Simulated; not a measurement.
## MoS2: B_T against temperature, fitted and tested on a withheld row

The database entry behind the starting cell differs from later determinations by our own check (about 0.3 % long), so it need not match the best structure at ambient conditions.

System: MoS2, 2 Mo and 4 S in the cell, space group P6_3/mmc. Cell as run: a = 3.122, b = 3.122, c = 12.077 Å, angles 90.0, 90.0, 120.0°, 6 atoms. From the study “Quasi-harmonic thermodynamics of MoS2 (P6_3/mmc)”.

Method: DFT LDA, scalar-relativistic, plane waves, PAW; PAW set soft_1. Settings shared by all rows: cutoff 487.2 eV, 12×12×4 k-mesh, fixed occupations, search for lower states off, 3×3×1 q-mesh, PAW set soft 1. The program's warnings: thermal expansion settings. The program warned that the phonons of some cells were interpolated without the dipole term.

Quasi-harmonic; a, b, c are the run's own cell vectors.

Results; the value marked ? is withheld:

```
temperature (K)  B_T (GPa)
              0      42.82
             50      42.71
            100      42.50
            150      42.24
            200      41.98
            250      41.72
         298.15      41.46
            300          ?
            350      41.19
            400      40.93
            450      40.67
            500      40.42
            550      40.17
            600      39.93
            650      39.69
            700      39.45
            750      39.22
            800      39.00
```

**Question.** What B_T should the row at temperature = 300 K hold? Fit a suitable law to the other rows.

**Law.** Once most modes are excited, both the growth of the volume and the vibrations' own part of the curvature go almost in proportion to T, so B_T is close to a straight line. Only rows from 300 K up are used. In symbols, B_T = c0 + c1 τ, τ = T/100 K, with B_T in GPa.

**Fit.** Least squares on 10 rows: the means are 5.75 for τ and 40.067 for the value; the sums about the means are Sxx = 20.625 and Sxy = -10.0525. So c1 = Sxy/Sxx = -0.48739 and c0 = 40.067 − c1 × 5.75 = 42.8695.

```
temperature (K)    τ  computed     fit  computed − fit
            350  3.5     41.19  41.164           0.026
            400    4     40.93  40.920           0.010
            450  4.5     40.67  40.676          -0.006
            500    5     40.42  40.433          -0.013
            550  5.5     40.17  40.189          -0.019
            600    6     39.93  39.945          -0.015
            650  6.5     39.69  39.701          -0.011
            700    7     39.45  39.458          -0.008
            750  7.5     39.22  39.214           0.006
            800    8     39.00  38.970           0.030
```

The modulus falls by 0.487 GPa for each 100 K, 1.2 % of its value at 300 K.

**Prediction.** At temperature = 300 K, τ = 3, so the law predicts 41.407 GPa. The computed value is 41.45 GPa, 0.043 above the prediction (0.1 % of it). The row lies beyond the fitted rows, so this is an extrapolation. The miss is 2.6 times the rms residual of the fit, 0.016.

Measured cost: 91 s on 1 × NVIDIA GB200 with 18 threads of Arm Neoverse V2, shared host (DFPT phonons and thermal expansion, LDA, MoS2, 6 atoms, k-mesh 12×12×4, cutoff 487.2 eV, q-mesh 3×3×1).

[Logs are printed without paths, hosts, clocks, repeated set-up lines and the standing remarks that a program may print on its own settings, such as how far it seeks lower states.]

[Hosts, paths, dates, database ids (printed as entryN), source tags and the programs' standing remarks are cut or masked in the printed files.]

[A step with changed settings may run another functional than the one named; its input shows which.]

[Pressures of single members of a volume series are the stress at the run's cutoff; with an incomplete basis they can lie off −dE/dV of the same runs, and they are not shown converged.]
